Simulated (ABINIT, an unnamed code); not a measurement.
## W (Tungsten): vibrational entropy S against temperature, fitted and tested on a withheld row

System: W (Tungsten), 1 W in the cell, space group Im-3m. Cell as run: a = 2.757, b = 2.757, c = 2.757 Å, angles 109.5, 109.5, 109.5°, 1 atoms.

Method: DFT PBE, scalar-relativistic, plane waves, PseudoDojo norm-conserving pseudopotentials (ABINIT 10.8.3). Settings shared by all rows: cutoff 31 Ha, 16×16×16 k-mesh, nonlocal form Legendre, Gaussian occupations, smearing width 0.01 Ha, 4×4×4 q-mesh, DOS mesh 20×20×20. These meshes don't fix the electron-phonon coupling of W (Tungsten): λ on the q mesh runs from 0.23 to 0.38 with the way of summing, weak coupling throughout. λ is 0.23 by tetrahedra on the dense mesh and 0.29 by the unnamed code's sums without a broadening; neither is converged in the meshes. These are harmonic frequencies at zero temperature: anharmonic shifts and linewidths and thermal expansion are left out. Spin-orbit coupling is left out, which can matter for the heavy elements here. The cutoff lies under the value recommended for these files.

Harmonic thermodynamic functions per atom, summed over the density of states scaled to three modes an atom; melting is ignored.

Results; the value marked ? is withheld:

```tsv
temperature (K)	vibrational entropy S (J/mol-atom/K)
0	0.00
50	2.22
100	10.22
200	24.03
300	33.41
400	40.33
500	45.77
600	?
700	54.05
800	57.36
900	60.28
1000	62.89
```

What vibrational entropy S should the row at temperature = 600 K hold? Fit a suitable law to the other rows.

**Law.** At high temperature the harmonic entropy is S = 3R [ln(T/θ₀) + 1] + b/T², with kθ₀ the geometric mean of ħω, so S − 3R ln T is a straight line in 1/T² (3R = 24.943 J/(mol K), T in K). Only rows from 300 K up are used. In symbols, S − 3R ln T = c0 + c1 (10⁴/T²), with vibrational entropy S in J/mol-atom/K.

**Fit.** Least squares on 7 rows: the means are 0.0388556 for 10⁴/T² and -109.252 for S − 3R ln T; the sums about the means are Sxx = 0.00819644 and Sxy = 0.0446456. So c1 = Sxy/Sxx = 5.4469 and c0 = -109.252 − c1 × 0.0388556 = -109.464.

```tsv
temperature (K)	10⁴/T²	S − 3R ln T	computed	fit	computed − fit
300	0.11111	-108.8617	33.41	33.413	-0.003
400	0.0625	-109.1175	40.33	40.324	0.006
500	0.04	-109.2435	45.77	45.767	0.003
700	0.020408	-109.3562	54.05	54.053	-0.003
800	0.015625	-109.3769	57.36	57.358	0.002
900	0.012346	-109.3949	60.28	60.278	0.002
1000	0.01	-109.4129	62.89	62.893	-0.003
```

The intercept is 3R (1 − ln θ₀), so θ₀ = exp(1 − c0/3R) = 219 K, or 152 cm⁻¹.

**Prediction.** At temperature = 600 K, 10⁴/T² = 0.027778, the fit gives S − 3R ln T = -109.3127, so the law predicts 50.248 J/mol-atom/K. The computed value is 50.25 J/mol-atom/K, within one unit of its last digit of the prediction. The row lies between fitted rows, so this is an interpolation.

Wall times in the study that this comes from, which may hold more runs than are used here (ABINIT, PBE, W, 1 atom, k-mesh 16×16×16, cutoff 31 Ha), on shared hosts:

| run | q-mesh | hardware | wall time |
| --- | --- | --- | --- |
| single point | – | 16 MPI ranks of Arm Neoverse V2 | 5.5 s |
| phonons by linear response | 4×4×4 | 16 MPI ranks of Arm Neoverse V2 | 14 min |
| phonon density of states | 4×4×4 | 1 thread of Arm Neoverse V2 | 0.68 s |

Each time is that of one step. Some steps read the files of earlier runs, which need not all be listed here.

[Host names and launcher messages were left out of these logs when they were recorded.]

[Logs are printed without paths, hosts, clocks, repeated set-up lines and the standing remarks that a program may print on its own settings, such as how far it seeks lower states.]

[Hosts, paths, dates, database ids (printed as entryN), source tags and the programs' standing remarks are cut or masked in the printed files.]
